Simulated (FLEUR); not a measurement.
# Collinear magnetic orders of VClO with FLEUR, part 2 of 3

A self-consistent run ends on one state, which hangs on the start. Several orders of VClO are started in FLEUR and their energies compared.

FLEUR MaX-R8.1; PBE with U = 3.2 eV on V d; all-electron FLAPW, Dirac cores, scalar-relativistic bands.

So far, largest spin moment in the muffin-tin sphere (μB): step 2 (start 1: ferro ++) 1.86.

## Step 3: Run 2 (antiferro +-)

An opposed order shows whether neighbours prefer unlike signs.

inp.xml reads:

```
<?xml version="1.0" encoding="UTF-8" standalone="no"?>
<fleurInput fleurInputVersion="0.39">
   <comment>
      VClO
   </comment>
   <calculationSetup>
      <cutoffs Kmax="4.4" Gmax="13.2" GmaxXC="13.2" numbands="0"/>
      <scfLoop itmax="120" minDistance="0.0001" maxIterBroyd="15" imix="Anderson" alpha="0.05" precondParam="0.0" spinf="2.0" sdNocoIR="T"/>
      <coreElectrons ctail="T" frcor="F" kcrel="0" coretail_lmax="0"/>
      <xcFunctional name="pbe" relativisticCorrections="F"/>
      <magnetism jspins="2"/>
      <soc l_soc="F" theta="0.0" phi="0.0" spav="F"/>
      <expertModes spex="0" secvar="F"/>
      <geometryOptimization l_f="F" forcealpha="1.0" forcemix="BFGS" epsdisp="0.00001" epsforce="0.00001"/>
      <ldaU l_linMix="F" mixParam="0.05" spinf="1.0"/>
   </calculationSetup>
   <cell>
      <bzIntegration valenceElectrons="52.0" mode="hist" fermiSmearingEnergy="0.00183747">
         <kPointListSelection listName="default-1"/>
         <xi:include xmlns:xi="http://www.w3.org/2001/XInclude" href="kpts.xml"> </xi:include>
      </bzIntegration>
      <xi:include xmlns:xi="http://www.w3.org/2001/XInclude" href="sym.xml"> </xi:include>
      <bulkLattice scale="1.0">
         <bravaisMatrix>
            <row-1>    6.2360962111799996     0.0000000000000000     0.0000000000000000</row-1>
            <row-2>    0.0000000000000000     7.1431647509879994     0.0000000000000000</row-2>
            <row-3>    0.0000000000000000     0.0000000000000000    14.9477336455860002</row-3>
         </bravaisMatrix>
      </bulkLattice>
   </cell>
   <atomSpecies>
      <species name="Vanadium (2.002" element="V" atomicNumber="23">
         <mtSphere radius="2.32" gridPoints="767" logIncrement="0.016"/>
         <atomicCutoffs lmax="8" lnonsphr="6"/>
         <electronConfig flipSpins="F">
            <coreConfig>(1s1/2) (2s1/2) (2p1/2) (2p3/2)</coreConfig>
            <valenceConfig>(3s1/2) (3p1/2) (3p3/2) (4s1/2) (3d3/2) (3d5/2)</valenceConfig>
            <stateOccupation state="(3d3/2)" spinUp="0.701" spinDown="0.499"/>
            <stateOccupation state="(3d5/2)" spinUp="1.8" spinDown="0.0"/>
         </electronConfig>
         <energyParameters s="4" p="4" d="3" f="4"/>
         <ldaU l="2" U="3.2" J="0.0" l_amf="F"/>
         <lo type="SCLO" l="0" n="3" eDeriv="0"/>
         <lo type="SCLO" l="1" n="3" eDeriv="0"/>
      </species>
      <species name="Vanadium (-2.002" element="V" atomicNumber="23">
         <mtSphere radius="2.32" gridPoints="767" logIncrement="0.016"/>
         <atomicCutoffs lmax="8" lnonsphr="6"/>
         <electronConfig flipSpins="F">
            <coreConfig>(1s1/2) (2s1/2) (2p1/2) (2p3/2)</coreConfig>
            <valenceConfig>(3s1/2) (3p1/2) (3p3/2) (4s1/2) (3d3/2) (3d5/2)</valenceConfig>
            <stateOccupation state="(3d3/2)" spinUp="0.499" spinDown="0.701"/>
            <stateOccupation state="(3d5/2)" spinUp="0.0" spinDown="1.8"/>
         </electronConfig>
         <energyParameters s="4" p="4" d="3" f="4"/>
         <ldaU l="2" U="3.2" J="0.0" l_amf="F"/>
         <lo type="SCLO" l="0" n="3" eDeriv="0"/>
         <lo type="SCLO" l="1" n="3" eDeriv="0"/>
      </species>
      <species name="Chlorine (Cl)" element="Cl" atomicNumber="17">
         <mtSphere radius="2.03" gridPoints="671" logIncrement="0.017"/>
         <atomicCutoffs lmax="8" lnonsphr="6"/>
         <electronConfig flipSpins="F">
            <coreConfig>(1s1/2) (2s1/2) (2p1/2) (2p3/2)</coreConfig>
            <valenceConfig>(3s1/2) (3p1/2) (3p3/2)</valenceConfig>
            <stateOccupation state="(3p1/2)" spinUp="0.833333" spinDown="0.833333"/>
            <stateOccupation state="(3p3/2)" spinUp="1.666667" spinDown="1.666667"/>
         </electronConfig>
         <energyParameters s="3" p="3" d="3" f="4"/>
      </species>
      <species name="Oxygen (O)" element="O" atomicNumber="8">
         <mtSphere radius="1.31" gridPoints="433" logIncrement="0.024"/>
         <atomicCutoffs lmax="6" lnonsphr="4"/>
         <electronConfig flipSpins="F">
            <coreConfig>(1s1/2)</coreConfig>
            <valenceConfig>(2s1/2) (2p1/2) (2p3/2)</valenceConfig>
            <stateOccupation state="(2p1/2)" spinUp="0.666667" spinDown="0.666667"/>
            <stateOccupation state="(2p3/2)" spinUp="1.333333" spinDown="1.333333"/>
         </electronConfig>
         <energyParameters s="2" p="2" d="3" f="4"/>
      </species>
   </atomSpecies>
   <atomGroups>
      <atomGroup species="Vanadium (2.002">
         <relPos label="                   1">.0000000000 1.000/2.000 .1148000000</relPos>
         <force calculate="T" relaxXYZ="TTT"/>
      </atomGroup>
      <atomGroup species="Vanadium (-2.002">
         <relPos label="                   2">1.000/2.000 .0000000000 -.1148000000</relPos>
         <force calculate="T" relaxXYZ="TTT"/>
      </atomGroup>
      <atomGroup species="Chlorine (Cl)">
         <relPos label="                   3">1.000/2.000 1.000/2.000 .3279000000</relPos>
         <force calculate="T" relaxXYZ="TTT"/>
      </atomGroup>
      <atomGroup species="Chlorine (Cl)">
         <relPos label="                   4">.0000000000 .0000000000 -.3279000000</relPos>
         <force calculate="T" relaxXYZ="TTT"/>
      </atomGroup>
      <atomGroup species="Oxygen (O)">
         <relPos label="                   5">1.000/2.000 1.000/2.000 -.0458000000</relPos>
         <force calculate="T" relaxXYZ="TTT"/>
      </atomGroup>
      <atomGroup species="Oxygen (O)">
         <relPos label="                   6">.0000000000 .0000000000 .0458000000</relPos>
         <force calculate="T" relaxXYZ="TTT"/>
      </atomGroup>
   </atomGroups>
   <output dos="F" band="F" slice="F">
      <bandDOS minEnergy="-.5*Htr" maxEnergy="0.5*Htr" sigma="0.015" storeEVData="T"/>
      <plotting iplot="0" polar="F">
         <plot TwoD="T" vec1="  1.0  0.0  0.0" vec2="  0.0  1.0  0.0" vec3="  0.0  0.0  1.0" zero="  0.0  0.0  0.0" file="plot"/>
      </plotting>
      <moessbauerParams electricFieldGradient="F" isomerShift="F" coreHyperfine="F" valenceHyperfine="F"/>
   </output>
</fleurInput>
```

crystal.txt reads:

```
VClO
&input film=F cartesian=F /
3.30000000000  0.00000000000  0.00000000000
0.00000000000  3.78000000000  0.00000000000
0.00000000000  0.00000000000  7.91000000000
1.8897261246
1.0 1.0 1.0

6
23 0.00000000000  0.50000000000  0.11480000000 : 2.002
23 0.50000000000  0.00000000000  0.88520000000 : -2.002
17 0.50000000000  0.50000000000  0.32790000000
17 0.00000000000  0.00000000000  0.67210000000
8 0.50000000000  0.50000000000  0.95420000000
8 0.00000000000  0.00000000000  0.04580000000

&kpt div1=8 div2=6 div3=4 gamma=T /
```

Launch:

```sh
OMP_NUM_THREADS=1 inpgen -f crystal.txt > inpgen.log  # inp.xml is then edited as shown
OMP_NUM_THREADS=1 mpirun -n 4 fleur_MPI > fleur.log
```

Output:

```text
[banner, memory and clock lines left out]
Welcome to FLEUR        (www.flapw.de)
      MaX-Release 8.1          (www.max-centre.eu)

 ========== k-point set info ==========
 Selected k-point list: default-1
 k-point list type: mesh
 8 x 6 x 4
 Number of k points: 60

 ------------Calculation Setup---------------------------
 Number of PE/node        :            4
 Number of OMP-threads    :            1
 k-points in parallel     :            4
 pe's per k-point         :            1
 No of k-point loops      :           15
 Eigenvalue solver        :       lapack
 Number of basis functions:         1016
 Approximate size of matrices (H+S) per k-point:         0.031 GB
 no density matrix found ... skipping LDA+U
 Reset of history
 Iteration:     1   Distance:      19.09849825 me/bohr^3
 Iteration:     2   Distance:      19.74553545 me/bohr^3
 Iteration:     3   Distance:      17.56285806 me/bohr^3
 Iteration:     4   Distance:      10.69580706 me/bohr^3
 Iteration:     5   Distance:      13.15624559 me/bohr^3
 Iteration:     6   Distance:       2.98071460 me/bohr^3
 Iteration:     7   Distance:       2.18397714 me/bohr^3
 Iteration:     8   Distance:       1.33834972 me/bohr^3
 Iteration:     9   Distance:       1.02312331 me/bohr^3
 Iteration:    10   Distance:       0.29827646 me/bohr^3
 Iteration:    11   Distance:       0.29649444 me/bohr^3
 Iteration:    12   Distance:       0.17536736 me/bohr^3
 Iteration:    13   Distance:       0.08276546 me/bohr^3
 Iteration:    14   Distance:       0.07732914 me/bohr^3
 Iteration:    15   Distance:       0.02285927 me/bohr^3
 Iteration:    16   Distance:       0.01912841 me/bohr^3
 Iteration:    17   Distance:       0.01846409 me/bohr^3
 Iteration:    18   Distance:       0.01288845 me/bohr^3
 Iteration:    19   Distance:       0.00823254 me/bohr^3
 Iteration:    20   Distance:       0.00240066 me/bohr^3
 Iteration:    21   Distance:       0.00432744 me/bohr^3
 Iteration:    22   Distance:       0.00260640 me/bohr^3
 Iteration:    23   Distance:       0.00139734 me/bohr^3
 Iteration:    24   Distance:       0.00055879 me/bohr^3
 Iteration:    25   Distance:       0.00021955 me/bohr^3
 Iteration:    26   Distance:       0.00007626 me/bohr^3

 ********************************************************************
 Run finished successfully
 Stop message:
   all done
 ********************************************************************

--- out.xml (last complete iteration) ---
<iteration numberForCurrentRun="   26" overallNumber="   26">
         [... left out ...]
         <bandgap value="1.5134546659" units="eV"/>
         <sumValenceSingleParticleEnergies value="-25.6455311295" units="Htr"/>
         <FermiEnergy value="0.1693705550" units="Htr"/>
         <valenceDensity>
            <mtCharges spin="1">
               <mtCharge atomType="1" total="6.6149444" s="1.1121569" p="3.1344873" d="2.3111344" f="0.0422923"/>
               <mtCharge atomType="2" total="4.7840688" s="1.1028398" p="3.1240229" d="0.4983637" f="0.0427460"/>
               <mtCharge atomType="3" total="2.6043521" s="0.8013115" p="1.7865876" d="0.0140316" f="0.0018354"/>
               <mtCharge atomType="4" total="2.6074767" s="0.8013747" p="1.7965641" d="0.0085478" f="0.0007623"/>
               <mtCharge atomType="5" total="2.0990575" s="0.6451003" p="1.4518206" d="0.0018527" f="0.0002487"/>
               <mtCharge atomType="6" total="2.0911703" s="0.6438092" p="1.4449915" d="0.0020607" f="0.0002686"/>
            </mtCharges>
            <mtCharges spin="2">
               <mtCharge atomType="1" total="4.7840615" s="1.1028383" p="3.1240215" d="0.4983589" f="0.0427461"/>
               <mtCharge atomType="2" total="6.6149424" s="1.1121570" p="3.1344873" d="2.3111322" f="0.0422923"/>
               <mtCharge atomType="3" total="2.6074748" s="0.8013745" p="1.7965625" d="0.0085478" f="0.0007623"/>
               <mtCharge atomType="4" total="2.6043551" s="0.8013120" p="1.7865900" d="0.0140317" f="0.0018355"/>
               <mtCharge atomType="5" total="2.0911828" s="0.6438095" p="1.4450039" d="0.0020607" f="0.0002686"/>
               <mtCharge atomType="6" total="2.0990669" s="0.6451009" p="1.4518295" d="0.0018526" f="0.0002487"/>
            </mtCharges>
            <spinDependentCharge spin="1" total="26.0000000" interstitial="5.1989302" mtSpheres="20.8010698"/>
            <spinDependentCharge spin="2" total="26.0000000" interstitial="5.1989165" mtSpheres="20.8010835"/>
            <totalCharge value="52.0000000000"/>
         </valenceDensity>
         [... left out ...]
         <magneticMomentsInMTSpheres units="muBohr">
            <globalMagMoment atomType="1" vec="0.00000   0.00000   1.83088"/>
            <localMagMoment atomType="1" vec="0.00000   0.00000   1.83088"/>
            <globalMagMoment atomType="2" vec="0.00000   0.00000  -1.83087"/>
            <localMagMoment atomType="2" vec="0.00000   0.00000  -1.83087"/>
            <globalMagMoment atomType="3" vec="0.00000   0.00000  -0.00312"/>
            <localMagMoment atomType="3" vec="0.00000   0.00000  -0.00312"/>
            <globalMagMoment atomType="4" vec="0.00000   0.00000   0.00312"/>
            <localMagMoment atomType="4" vec="0.00000   0.00000   0.00312"/>
            <globalMagMoment atomType="5" vec="0.00000   0.00000   0.00787"/>
            <localMagMoment atomType="5" vec="0.00000   0.00000   0.00787"/>
            <globalMagMoment atomType="6" vec="0.00000   0.00000  -0.00790"/>
            <localMagMoment atomType="6" vec="0.00000   0.00000  -0.00790"/>
         </magneticMomentsInMTSpheres>
         [... left out ...]
         <totalEnergy value="    -2972.2350569810" units="Htr">
            <sumOfEigenvalues value="    -1707.9762877306">
               <coreElectrons value="-1682.3307566011"/>
               <valenceElectrons value="-25.6455311295"/>
            </sumOfEigenvalues>
            <densityCoulombPotentialIntegral value="-4492.0086962175"/>
            <densityEffectivePotentialIntegral value="-4704.8329792941"/>
            <chargeDenXCDenIntegral value="-164.4544832119"/>
            <FockExchangeEnergyValence value="0.0000000000"/>
            <FockExchangeEnergyCore value="0.0000000000"/>
         [... left out ...]
            <dftUCorrection value="-0.2108282467"/>
            <tkbTimesEntropy value="0.0000000000"/>
            <freeEnergy value="-2972.2350569810"/>
            <extrapolationTo0K value="-2972.2350569810"/>
         </totalEnergy>
         [... left out ...]
         <ldaUDensityMatrixConvergence>
            <distance spin="1" distance="0.000007"/>
            <distance spin="2" distance="0.000007"/>
         </ldaUDensityMatrixConvergence>
         <densityConvergence units="me/bohr^3">
            <chargeDensity spin="1" distance="0.0000458279"/>
            <chargeDensity spin="2" distance="0.0000463974"/>
            <overallChargeDensity distance="0.0000518635"/>
            <spinDensity distance="0.0000762629"/>
         </densityConvergence>
      </iteration>
```

Run time: 12 min. Hardware: 4 MPI ranks of Arm Neoverse V2, shared host; peak memory 0.61 GiB.

Spin moment in the muffin-tin sphere by atom:

| atom | spin moment in the muffin-tin sphere (μB) |
| --- | --- |
| V1 | 1.83 |
| V2 | -1.83 |
| Cl3 | 0.00 |
| Cl4 | 0.00 |
| O5 | 0.01 |
| O6 | -0.01 |

This step gave:

```yaml
free_energy: -80878.6361 eV
program_s_band_gap_on_this_mesh_in_a_metal_only_a_level_spacing: 1.513 eV
magnetization: 0 μB
final_state: antiferromagnetic
```

It lies 9.47 meV a seeded atom over the first start, and its largest moment is 1.83 μB against 1.86 μB.

## Step 4: Run 3 (antiferro q=(0,1/2,0) +-+-)

An opposed order shows whether neighbours prefer unlike signs.

The cell is doubled to 12 atoms to hold this order. The mesh is halved along the doubled vector, so that both cells sample the same points. The k list default-1 (kpts.xml, not shown) is a Γ-centred 8×3×4 mesh.

inp.xml, as its differences from that of step 3:

```diff
@@ -17,3 +17,3 @@
    <cell>
-      <bzIntegration valenceElectrons="52.0" mode="hist" fermiSmearingEnergy="0.00183747">
+      <bzIntegration valenceElectrons="104.0" mode="hist" fermiSmearingEnergy="0.00183747">
          <kPointListSelection listName="default-1"/>
@@ -25,3 +25,3 @@
             <row-1>    6.2360962111799996     0.0000000000000000     0.0000000000000000</row-1>
-            <row-2>    0.0000000000000000     7.1431647509879994     0.0000000000000000</row-2>
+            <row-2>    0.0000000000000000    14.2863295019759988     0.0000000000000000</row-2>
             <row-3>    0.0000000000000000     0.0000000000000000    14.9477336455860002</row-3>
@@ -84,3 +84,4 @@
       <atomGroup species="Vanadium (2.002">
-         <relPos label="                   1">.0000000000 1.000/2.000 .1148000000</relPos>
+         <relPos label="                   1">-1.000/4.000 1.000/8.000 .1148000000</relPos>
+         <relPos label="                   3">1.000/4.000 -1.000/8.000 -.1148000000</relPos>
          <force calculate="T" relaxXYZ="TTT"/>
@@ -88,3 +89,4 @@
       <atomGroup species="Vanadium (-2.002">
-         <relPos label="                   2">1.000/2.000 .0000000000 -.1148000000</relPos>
+         <relPos label="                   2">-1.000/4.000 -3.000/8.000 .1148000000</relPos>
+         <relPos label="                   4">1.000/4.000 3.000/8.000 -.1148000000</relPos>
          <force calculate="T" relaxXYZ="TTT"/>
@@ -92,3 +94,4 @@
       <atomGroup species="Chlorine (Cl)">
-         <relPos label="                   3">1.000/2.000 1.000/2.000 .3279000000</relPos>
+         <relPos label="                   5">1.000/4.000 1.000/8.000 .3279000000</relPos>
+         <relPos label="                   7">-1.000/4.000 -1.000/8.000 -.3279000000</relPos>
          <force calculate="T" relaxXYZ="TTT"/>
@@ -96,3 +99,4 @@
       <atomGroup species="Chlorine (Cl)">
-         <relPos label="                   4">.0000000000 .0000000000 -.3279000000</relPos>
+         <relPos label="                   6">1.000/4.000 -3.000/8.000 .3279000000</relPos>
+         <relPos label="                   8">-1.000/4.000 3.000/8.000 -.3279000000</relPos>
          <force calculate="T" relaxXYZ="TTT"/>
@@ -100,3 +104,4 @@
       <atomGroup species="Oxygen (O)">
-         <relPos label="                   5">1.000/2.000 1.000/2.000 -.0458000000</relPos>
+         <relPos label="                   9">1.000/4.000 1.000/8.000 -.0458000000</relPos>
+         <relPos label="                  11">-1.000/4.000 -1.000/8.000 .0458000000</relPos>
          <force calculate="T" relaxXYZ="TTT"/>
@@ -104,3 +109,4 @@
       <atomGroup species="Oxygen (O)">
-         <relPos label="                   6">.0000000000 .0000000000 .0458000000</relPos>
+         <relPos label="                  10">1.000/4.000 -3.000/8.000 -.0458000000</relPos>
+         <relPos label="                  12">-1.000/4.000 3.000/8.000 .0458000000</relPos>
          <force calculate="T" relaxXYZ="TTT"/>
```

crystal.txt reads:

```
VClO
&input film=F cartesian=F /
3.30000000000  0.00000000000  0.00000000000
0.00000000000  7.56000000000  0.00000000000
0.00000000000  0.00000000000  7.91000000000
1.8897261246
1.0 1.0 1.0

12
23 0.00000000000  0.25000000000  0.11480000000 : 2.002
23 0.00000000000  0.75000000000  0.11480000000 : -2.002
23 0.50000000000  0.00000000000  0.88520000000 : 2.002
23 0.50000000000  0.50000000000  0.88520000000 : -2.002
17 0.50000000000  0.25000000000  0.32790000000
17 0.50000000000  0.75000000000  0.32790000000
17 0.00000000000  0.00000000000  0.67210000000
17 0.00000000000  0.50000000000  0.67210000000
8 0.50000000000  0.25000000000  0.95420000000
8 0.50000000000  0.75000000000  0.95420000000
8 0.00000000000  0.00000000000  0.04580000000
8 0.00000000000  0.50000000000  0.04580000000

&kpt div1=8 div2=3 div3=4 gamma=T /
```

Output:

```text
[banner, memory and clock lines left out]
Welcome to FLEUR        (www.flapw.de)
      MaX-Release 8.1          (www.max-centre.eu)

 ========== k-point set info ==========
 Selected k-point list: default-1
 k-point list type: mesh
 0 x 0 x 0
 Number of k points: 36

 [... set-up left out ...]
 no density matrix found ... skipping LDA+U
 Reset of history
 Iteration:     1   Distance:      19.35862846 me/bohr^3
 Iteration:     2   Distance:      19.97389062 me/bohr^3
 Iteration:     3   Distance:      17.73260836 me/bohr^3
 Iteration:     4   Distance:      11.20749007 me/bohr^3
[...]
[... left out ...]
            <freeEnergy value="-5944.4726936478"/>
            <extrapolationTo0K value="-5944.4726936478"/>
         </totalEnergy>
         [... left out ...]
         <ldaUDensityMatrixConvergence>
            <distance spin="1" distance="0.000017"/>
            <distance spin="2" distance="0.000015"/>
         </ldaUDensityMatrixConvergence>
         <densityConvergence units="me/bohr^3">
            <chargeDensity spin="1" distance="0.0000617801"/>
            <chargeDensity spin="2" distance="0.0000572129"/>
            <overallChargeDensity distance="0.0000717154"/>
            <spinDensity distance="0.0000950636"/>
         </densityConvergence>
      </iteration>
```

The job ended after 35 min (4 MPI ranks; peak memory 1.1 GiB).

Spin moment in the muffin-tin sphere by atom:

| atom | spin moment in the muffin-tin sphere (μB) |
| --- | --- |
| V1 | 1.85 |
| V2 | -1.85 |
| V3 | 1.85 |
| V4 | -1.85 |
| Cl5 | 0.00 |
| Cl6 | 0.00 |
| Cl7 | 0.00 |
| Cl8 | 0.00 |
| O9 | 0.00 |
| O10 | 0.00 |
| O11 | 0.00 |
| O12 | 0.00 |

This step gave:

```
free energy                                                       : -161757.3425 eV
program's band gap on this mesh (in a metal only a level spacing) : 1.905 eV
magnetization                                                     : 0 μB
final state                                                       : antiferromagnetic
```

It lies 8.08 meV a seeded atom under the first start, and its largest moment is 1.85 μB against 1.86 μB.

[end of part 2 of 3]

[Logs and program files are shortened in this print: banners, set-up blocks, solver, clock and traceback lines can be left out without a mark of their own.]

[Logs are printed without paths, hosts, clocks, repeated set-up lines and the standing remarks that a program may print on its own settings, such as how far it seeks lower states.]

[Hosts, paths, dates, database ids (printed as entryN), source tags and the programs' standing remarks are cut or masked in the printed files.]

[Where a cell is said to come from a database of computed structures, the database is the Materials Project.]
